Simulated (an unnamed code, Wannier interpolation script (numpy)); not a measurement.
# TaN: Hall response under strain

Aim: follow the Hall conductivities of TaN as the cell is strained.

Method: PBE, plane waves, spinors with spin–orbit coupling; Wannier interpolation on the unnamed code's states.

## (1) Set-up

The structure is hexagonal, space group P-6m2 (No. 187). The conventional cell has a = 2.938 Å, b = 2.938 Å, c = 2.883 Å, α = 90.00°, β = 90.00°, γ = 120.00°. Nearest to Ta lie 6 N at 2.23 Å. Nearest to N lie 6 Ta at 2.23 Å. Farther neighbours and most contacts between anions are not listed.

The cell is taken from the Crystallography Open Database. 

## (2) The state with spin–orbit coupling, the unnamed code

A spin Hall current needs spin–orbit coupling here, so the states are spinors from the start. The run fixes the density and the energy scale for the windows of the Wannier step. A path through the zone is solved too, as a test for the model.

Input file input.yaml:

```yaml
crystal:
  lattice:
    - [2.938, 0.0, 0.0]
    - [-1.469, 2.5443826363, 0.0]
    - [0.0, 0.0, 2.883]
  atoms:
    - { symbol: Ta, position: [0.3333333333, 0.6666666667, 0.5] }
    - { symbol: "N", position: [0.0, 0.0, 0.0] }
kpoints:
  mp_grid: { grid: [8, 8, 7] }
  band_path:
    path:
      - [0.0, 0.0, 0.0]
      - [0.5, 0.0, 0.0]
      - [0.3333333333, 0.3333333333, 0.0]
      - [0.0, 0.0, 0.0]
      - [0.0, 0.0, 0.5]
      - [0.5, 0.0, 0.5]
    npoints: 15
scf:
  occupations: { method: fermi_dirac, width: 0.05 }
  n_extra_bands: 12
  max_iter: 120
hamiltonian:
  xc: pbe
magnetization:
  noncollinear: true
  spin_orbit: true
output:
  write_bands: true
  eigenvalues: true
checkpoint:
  write: ck
```

On the command line:

```bash
> dft run input.yaml --threads 2 --pin off --max-ram 5120MiB --backend cpu --events-out ev --progress --plain --runs-dir out
```

Numbers of over 12 decimals in the logs are rounded to 6 here.

Log:

```text
scf.n_extra_bands = 12 over 18 filled bands (N_el = 18.0): the run solves 30 bands
Engine: dft, aarch64-unknown-linux-gnu
Pseudopotentials: kind: paw_fr
Pseudopotential: Ta, paw_fr, valence charge 13, recommended cutoff 420 eV (normal), Ta.paw#standard-fr
Pseudopotential: N, paw_fr, valence charge 5, recommended cutoff 420 eV (normal), N.paw#standard-fr
Functional definition: PBE
[...]
k-point 0: bands = [... 14 lower, 16.0442, 16.0442, 17.2902, 17.2902, 22.4420, 22.4420, 23.5950, 23.5950, ... 8 higher]
  k-point 1: bands = [... 14 lower, 15.8783, 15.8783, 18.3781, 18.3781, 21.9208, 22.2614, 22.2614, 22.4106, ... 8 higher]
  k-point 2: bands = [... 14 lower, 16.2110, 16.2425, 20.4162, 20.4162, 20.4254, 20.8861, 20.9541, 20.9541, ... 8 higher]
  k-point 39: bands = [... 14 lower, 15.9666, 16.0939, 19.6915, 19.7872, 24.3617, 24.7992, 25.1653, 25.3710, ... 8 higher]
[key lines of the parts left out:]
SCF converged after 7 iterations
Magnetization: |M| = 0.0000 μB,  M = (+0.0000, +0.0000, +0.0000) μB
Free energy (F): -10341.078239 eV
Fermi energy:    20.412627 eV
```

Wall time 4.8 s (2 threads of Arm Neoverse V2, shared host); peak memory 0.36 GiB; 9.2 s of CPU time.

Read from the output:

* Fermi energy: 20.41 eV

The run, held to time reversal, converged; its Fermi energy lies at 20.41 eV on this program's zero.

## (3) Wannier functions

Hall sums need up to millions of k-points, far too many to solve directly. Wannier functions carry the Hamiltonian from a coarse mesh to any point. States in the frozen window are kept exactly on the mesh, and the wide outer window gives the s and p orbitals states to project on.

Trial orbitals: Ta 6s, Ta 5d, N 2s and N 2p (20 spinor functions). The windows are counted from the Fermi energy of the run before: outer to 17.2 eV above it, frozen to 3.0 eV.

input.yaml, the sections that differ from step 2:

```yaml
kpoints:
  mp_grid: { grid: [8, 8, 7] }
checkpoint:
  read: ck
output:
  wannier:
    kmesh: [5, 5, 5]
    projections:
      - { species: Ta, l: s, shell: 6 }
      - { species: Ta, l: d, shell: 5 }
      - { species: "N", l: s, shell: 2 }
      - { species: "N", l: p, shell: 2 }
    seedname: w
    disentanglement:
      window: [2.33, 37.63]
      frozen_window: [2.33, 23.41]
      conv_tol: 1.0e-07
      mix: 1.0
    minimise: true
    conv_tol: 1.0e-05
    max_iter: 1500
    write_tb: true
# crystal, scf, hamiltonian, magnetization: as in step 2
```

Log:

```text
[...]
Crystal: 2 atoms, lattice volume = 21.552 Å³
Basis set: ecut = 420 eV, 405 PW (Γ)
Bands: 30, of which v1, the nominal top of the filled ones, is band 18 counted from 1 (17 counted from 0)
Symmetry: 12 space group operations + 12 with time reversal
[...]
k-points: 40 of 448 (time reversal used)
Projection manifold: j_resolved (fully-relativistic pseudo-atomic orbitals)
[...]
WARN: <dir> 360 periodic images of 360 elements of H(R) lie 4.88e-4 to 1.95e-3 Å beyond their element's nearest image, near the 9.77e-4 Å window within which an element is shared among its images; whether they share it moves the interpolated H(k) by 2.1e-2 eV (Frobenius norm, root mean square over the Brillouin zone); at the model's own mesh points H(k) does not change
[key lines of the parts left out:]
SCF converged after 2 iterations
Magnetization: |M| = 0.0000 μB,  M = (+0.0000, +0.0000, +0.0000) μB
Free energy (F): -10341.078239 eV
Fermi energy:    20.412619 eV
```

It took 10 s on 2 threads; peak memory 0.4 GiB.

This step gave:

```
gauge-invariant spread                         : 18.74 Å²
total spread                                   : 21.40 Å²
line searches of the spread                    : 170
subspace iterations                            : 90
mean miss of frozen states between mesh points : 0.006843 eV
```

## (4) Sums over the zone

The spin Berry curvature peaks sharply where spin–orbit coupling splits states near the Fermi energy, so the sum is repeated on finer meshes, and a temperature smooths the occupation step.

A script picks the subspace from the projections, lowers the spread by a short descent, and takes spin and orbital operators from the orthonormalised projections. Pairs of states closer than 0.02 eV are damped in the spin and orbital sums (the key broadening serves the optics alone). Meshes are rounded to multiples of the Wannier mesh, and the results are averaged over the point group, which imposes its zeros and equalities. The tops of the windows are set anew from the energies on the Wannier mesh. 

Input file berry.in:

```
seed = w
model = projections
fermi_energy = 20.41263
temperature = 100
threads = 2
electrons = 10
meshes = 30 30 30  65 65 65  95 95 95
reduce_mesh = true
outer_window = 2.33 36.77
frozen_window = 2.33 23.41
subspace_iterations = 15
spread_steps = 150
start = atomic
broadening = 0.05
plane = -0.5 -0.5 -0.0  1 0 0  0 1 0
plane_points = 61
node_window = 0.2
node_mesh = 14
bands_file = bands.tsv
path = 0 0 0  0.5 -0 0  0.33333333 0.33333333 0  0 0 0  0 0 0.5  0.5 -0 0.5
check_window = 1.5
```

On the command line:

```bash
> python berry.py berry.in
```

Log:

```text
Wannier interpolation of Berry-phase quantities

 bands 36, functions 20, k-points 125 (5 5 5), neighbours 8
 states in the outer window: 22 to 27; frozen: 10 to 14
 subspace: Omega_I = 20.7741 A^2 after 15 iterations; least singular value of the projections 2.56e-01; spread descent 82 steps; share on the trial orbitals 0.9927
 total spread 23.7902 A^2
   n      centre (A)                     spread (A^2)
   1    0.0000    1.9019    1.4415     1.8585
   2    0.0000    1.9019    1.4415     1.8585
   3    0.0000    1.6928    1.4415     1.5848
   4    0.0000    1.6928    1.4415     1.5848
   5    0.0000    1.6380    1.4415     1.1644
   6    0.0000    1.6380    1.4415     1.1644
[...]
sums are averaged over 24 operations of the point group (12 with time reversal)
 Fermi level of the model for 10 electrons at 100 K: 20.3960 eV (-17 meV from the typed one)

 bands on the path within 1.5 eV of the Fermi level: miss against the run's own, r.m.s. 71.1 meV, largest 314 meV (279 levels)
 model ready after 8 s

 anomalous Hall conductivity at the Fermi level (S/cm)
   mesh            T = 0: yz          zx          xy    |  T: yz          zx          xy       seconds   points summed
   30   30   30          0.0         0.0         0.0  |         0.0         0.0         0.0       8.8     27000
   65   65   65          0.0         0.0         0.0  |         0.0         0.0         0.0       6.0     18375
   95   95   95          0.0         0.0         0.0  |         0.0         0.0         0.0      16.2     50000
 mesh 30 30 30: spin Hall z:xy x:yz y:zx    -538.9     -14.3       8.9; orbital    2404.9     962.4    1030.5; Nernst   0.000   0.000   0.000
 mesh 65 65 65: spin Hall z:xy x:yz y:zx    -533.9     -34.6       7.6; orbital    2373.6     967.1    1031.0; Nernst   0.000   0.000   0.000
 mesh 95 95 95: spin Hall z:xy x:yz y:zx    -540.9     -38.6       8.6; orbital    2375.5     967.2    1035.3; Nernst   0.000   0.000   0.000
 largest part removed by the averaging on the shifted mesh 30 30 30 (noise of model and mesh): ahc 3, shc 8, ohc 73

 at the Fermi level, T = 100 K: states below 10.000, density of states 0.074 /eV a cell
[...]
plasma energies xx yy zz (eV):    0.596    0.596    0.652
[...]
spin Hall conductivity ((hbar/e) S/cm); rows current, columns field
   x         0.0        0.0        0.0
             0.0        0.0      -38.6
             0.0       -8.6        0.0
   y         0.0        0.0       38.6
             0.0        0.0        0.0
             8.6        0.0        0.0
   z         0.0     -540.9        0.0
           540.9        0.0        0.0
             0.0        0.0        0.0
 orbital (atom-centred) Hall conductivity ((hbar/e) S/cm); rows current, columns field
   x         0.0        0.0        0.0
             0.0        0.0      967.2
             0.0    -1035.3        0.0
   y         0.0        0.0     -967.2
             0.0        0.0        0.0
          1035.3        0.0        0.0
   z         0.0     2375.5        0.0
         -2375.5        0.0        0.0
             0.0        0.0        0.0
[...]
curvature map on 61 x 61 points: largest |Omega| x y z (A^2)        0.1        0.2       43.0

 touching points of neighbouring bands within 0.2 eV: 3 found (0 s; the search isn't exhaustive)
    k (fractional)              lower band  E-EF (eV)  Chern number
   0.0000   0.0054   0.3743       11       0.127 line or unresolved
   0.0000   0.0009  -0.3520       11       0.181 line or unresolved
  -0.0427  -0.0796  -0.4995       11       0.182 line or unresolved

 done after 42 s
```

It took 42 s on 2 threads; peak memory 0.22 GiB.

The model misses the run's bands near the Fermi energy by more than 50 meV r.m.s. or 400 meV, so its sums are not taken as properties.

Read from the output:

```
least singular value of the projections            : 0.2560
miss along the path near the Fermi energy, r.m.s.  : 0.07109 eV
miss along the path near the Fermi energy, largest : 0.3139 eV
```

## (5) The state with spin–orbit coupling, the unnamed code

The cell is changed (volume strain -0.030, counted from the unstrained cell), and the chain is run anew.

The cell differs from the one that the last finished run ended in (a 2.938 → 2.908 Å, b 2.938 → 2.908 Å, c 2.883 → 2.854 Å).

input.yaml, the sections that differ from step 3:

```yaml
crystal:
  lattice:
    - [2.9083212, 0.0, 0.0]
    - [-1.4541606, 2.51868004, 0.0]
    - [0.0, 0.0, 2.8538768]
  atoms:
    - { symbol: Ta, position: [0.3333333333, 0.6666666667, 0.5] }
    - { symbol: "N", position: [0.0, 0.0, 0.0] }
kpoints:
  mp_grid: { grid: [8, 8, 7] }
  band_path:
    path:
      - [0.0, 0.0, 0.0]
      - [0.5000000001, -2.0e-10, 0.0]
      - [0.3333333334, 0.3333333331, 0.0]
      - [0.0, 0.0, 0.0]
      - [0.0, 0.0, 0.5]
      - [0.5000000001, -2.0e-10, 0.5]
    npoints: 15
output:
  write_bands: true
  eigenvalues: true
checkpoint:
  write: ck
# scf, hamiltonian, magnetization: as in step 3
```

On the command line:

```bash
> dft run input.yaml --threads 2 --pin off --max-ram 5120MiB --backend cpu --events-out ev --progress --plain --runs-dir out
```

Log:

```text
[...]
Crystal: 2 atoms, lattice volume = 20.905 Å³
Basis set: ecut = 420 eV, 405 PW (Γ)
Bands: 30, of which v1, the nominal top of the filled ones, is band 18 counted from 1 (17 counted from 0)
Symmetry: 12 space group operations + 12 with time reversal
[...]
k-points: 40 of 448 (time reversal used)
Projection manifold: j_resolved (fully-relativistic pseudo-atomic orbitals)
[...]
k-point 0: bands = [... 14 lower, 16.5911, 16.5911, 17.9412, 17.9412, 23.3583, 23.3583, 24.4290, 24.4290, ... 8 higher]
  k-point 1: bands = [... 14 lower, 16.4355, 16.4355, 19.0149, 19.0149, 22.6862, 23.0246, 23.0246, 23.1778, ... 8 higher]
  k-point 2: bands = [... 14 lower, 16.7812, 16.8131, 21.1153, 21.1153, 21.1290, 21.5921, 21.6568, 21.6568, ... 8 higher]
  k-point 39: bands = [... 14 lower, 16.6136, 16.7505, 20.3948, 20.5038, 25.2980, 25.7423, 26.0726, 26.2820, ... 8 higher]
[key lines of the parts left out:]
SCF converged after 7 iterations
Magnetization: |M| = 0.0000 μB,  M = (+0.0000, +0.0000, +0.0000) μB
Free energy (F): -10341.038049 eV
Fermi energy:    21.106532 eV
```

It took 4.6 s on 2 threads; peak memory 0.36 GiB.

This step gave:

```yaml
fermi_energy: 21.11 eV
```

The run, held to time reversal, converged; its Fermi energy lies at 21.11 eV on this program's zero.

## (6) Overlaps and projections

The Wannier step is made anew for this run.

Trial orbitals: Ta 6s, Ta 5d, N 2s and N 2p (20 spinor functions). The windows are counted from the Fermi energy of the run before: outer to 17.7 eV above it, frozen to 3.0 eV.

input.yaml, the sections that differ from step 5:

```yaml
kpoints:
  mp_grid: { grid: [8, 8, 7] }
checkpoint:
  read: ck
output:
  wannier:
    kmesh: [5, 5, 5]
    projections:
      - { species: Ta, l: s, shell: 6 }
      - { species: Ta, l: d, shell: 5 }
      - { species: "N", l: s, shell: 2 }
      - { species: "N", l: p, shell: 2 }
    seedname: w
    disentanglement: { window: [2.79, 38.82], frozen_window: [2.79, 24.11] }
# crystal, scf, hamiltonian, magnetization: as in step 5
```

Log:

```text
[...]
Crystal: 2 atoms, lattice volume = 20.905 Å³
Basis set: ecut = 420 eV, 405 PW (Γ)
Bands: 30, of which v1, the nominal top of the filled ones, is band 18 counted from 1 (17 counted from 0)
Symmetry: 12 space group operations + 12 with time reversal
[...]
k-points: 40 of 448 (time reversal used)
Projection manifold: j_resolved (fully-relativistic pseudo-atomic orbitals)
[...]
k-point 0: bands = [... 14 lower, 16.5911, 16.5911, 17.9412, 17.9412, 23.3584, 23.3584, 24.4290, 24.4290, ... 8 higher]
  k-point 1: bands = [... 14 lower, 16.4355, 16.4355, 19.0149, 19.0149, 22.6861, 23.0246, 23.0246, 23.1778, ... 8 higher]
  k-point 2: bands = [... 14 lower, 16.7812, 16.8131, 21.1153, 21.1153, 21.1290, 21.5921, 21.6568, 21.6568, ... 8 higher]
  k-point 39: bands = [... 14 lower, 16.6136, 16.7505, 20.3948, 20.5038, 25.2980, 25.7423, 26.0726, 26.2820, ... 8 higher]
[key lines of the parts left out:]
SCF converged after 2 iterations
Magnetization: |M| = 0.0000 μB,  M = (+0.0000, +0.0000, +0.0000) μB
Free energy (F): -10341.038049 eV
Fermi energy:    21.106529 eV
```

It took 5.6 s on 2 threads; peak memory 0.4 GiB; 10 s of CPU time.

The run wrote the overlaps, projections and energies for the next step.

## (7) Berry-phase sums

The script again builds its own model from the overlaps and sums it.

Input file berry.in:

```
seed = w
model = projections
fermi_energy = 21.10653
temperature = 100
threads = 2
electrons = 10
meshes = 30 30 30  65 65 65  95 95 95
reduce_mesh = true
outer_window = 2.79 37.89
frozen_window = 2.79 24.11
subspace_iterations = 15
spread_steps = 150
start = atomic
broadening = 0.2
plane = -0.5 -0.5 -0.0  1 0 0  0 1 0
plane_points = 61
node_window = 0.2
node_mesh = 14
bands_file = bands.tsv
path = 0 0 0  0.5 -2e-10 0  0.33333333 0.33333333 0  0 0 0  0 0 0.5  0.5 -2e-10 0.5
check_window = 1.5
```

On the command line:

```bash
> python berry.py berry.in
```

Log:

```text
Wannier interpolation of Berry-phase quantities

 bands 36, functions 20, k-points 125 (5 5 5), neighbours 8
 states in the outer window: 22 to 27; frozen: 10 to 14
 subspace: Omega_I = 20.5585 A^2 after 15 iterations; least singular value of the projections 2.45e-01; spread descent 74 steps; share on the trial orbitals 0.9925
 total spread 23.6305 A^2
   n      centre (A)                     spread (A^2)
   1    0.0000    1.8807    1.4269     1.8587
   2    0.0000    1.8807    1.4269     1.8587
   3    0.0000    1.6756    1.4269     1.5754
   4    0.0000    1.6756    1.4269     1.5754
   5    0.0000    1.6201    1.4269     1.1535
   6    0.0000    1.6201    1.4269     1.1535
[...]
sums are averaged over 24 operations of the point group (12 with time reversal)
 Fermi level of the model for 10 electrons at 100 K: 21.0754 eV (-31 meV from the typed one)

 bands on the path within 1.5 eV of the Fermi level: miss against the run's own, r.m.s. 68.9 meV, largest 300 meV (275 levels)
 model ready after 8 s

 anomalous Hall conductivity at the Fermi level (S/cm)
   mesh            T = 0: yz          zx          xy    |  T: yz          zx          xy       seconds   points summed
   30   30   30          0.0         0.0         0.0  |         0.0         0.0         0.0       8.8     27000
   65   65   65          0.0         0.0         0.0  |         0.0         0.0         0.0       6.0     18375
   95   95   95          0.0         0.0         0.0  |         0.0         0.0         0.0      16.1     50000
 mesh 30 30 30: spin Hall z:xy x:yz y:zx    -536.1      17.8      15.7; orbital    2500.3    1018.0    1109.9; Nernst   0.000   0.000   0.000
 mesh 65 65 65: spin Hall z:xy x:yz y:zx    -524.6      25.5      17.6; orbital    2469.3    1021.1    1113.1; Nernst   0.000   0.000   0.000
 mesh 95 95 95: spin Hall z:xy x:yz y:zx    -530.6      28.9      18.4; orbital    2475.5    1020.4    1115.8; Nernst   0.000   0.000   0.000
 largest part removed by the averaging on the shifted mesh 30 30 30 (noise of model and mesh): ahc 3, shc 14, ohc 79

 at the Fermi level, T = 100 K: states below 10.000, density of states 0.085 /eV a cell
[...]
plasma energies xx yy zz (eV):    0.598    0.598    0.639
[...]
spin Hall conductivity ((hbar/e) S/cm); rows current, columns field
   x         0.0        0.0        0.0
             0.0        0.0       28.9
             0.0      -18.4        0.0
   y         0.0        0.0      -28.9
             0.0        0.0        0.0
            18.4        0.0        0.0
   z         0.0     -530.6        0.0
           530.6        0.0        0.0
             0.0        0.0        0.0
 orbital (atom-centred) Hall conductivity ((hbar/e) S/cm); rows current, columns field
   x         0.0        0.0        0.0
             0.0        0.0     1020.4
             0.0    -1115.8        0.0
   y         0.0        0.0    -1020.4
             0.0        0.0        0.0
          1115.8        0.0        0.0
   z         0.0     2475.5        0.0
         -2475.5        0.0        0.0
             0.0        0.0        0.0
[...]
curvature map on 61 x 61 points: largest |Omega| x y z (A^2)        0.1        0.2       42.5

 touching points of neighbouring bands within 0.2 eV: 5 found (1 s; the search isn't exhaustive)
    k (fractional)              lower band  E-EF (eV)  Chern number
   0.0000   0.0031   0.3848       11       0.114 line or unresolved
   0.0345  -0.0658  -0.4981       11       0.007 line or unresolved
   0.0000  -0.0061  -0.3887       11       0.106 line or unresolved
  -0.0345   0.0658   0.4981       11       0.007 line or unresolved
   0.5000  -0.5000   0.5000        9      -0.183 line or unresolved

 done after 41 s
```

It took 42 s on 2 threads; peak memory 0.22 GiB; 76 s of CPU time.

The model misses the run's bands near the Fermi energy by more than 50 meV r.m.s. or 400 meV, so its sums are not taken as properties.

This step gave:

- least singular value of the projections: 0.2448
- miss along the path near the Fermi energy, r.m.s.: 0.06894 eV
- miss along the path near the Fermi energy, largest: 0.2996 eV

(Continued in part 2 of 2.)

[Logs and program files are shortened in this print: banners, set-up blocks, solver, clock and traceback lines can be left out without a mark of their own.]

[Logs are printed without paths, hosts, clocks, repeated set-up lines and the standing remarks that a program may print on its own settings, such as how far it seeks lower states.]

[Hosts, paths, dates, database ids (printed as entryN), source tags and the programs' standing remarks are cut or masked in the printed files.]

[Where a cell is said to come from a database of computed structures, the database is the Materials Project.]

[Lattice constants of own cells that a recipe calls measured were typed without a cited source.]
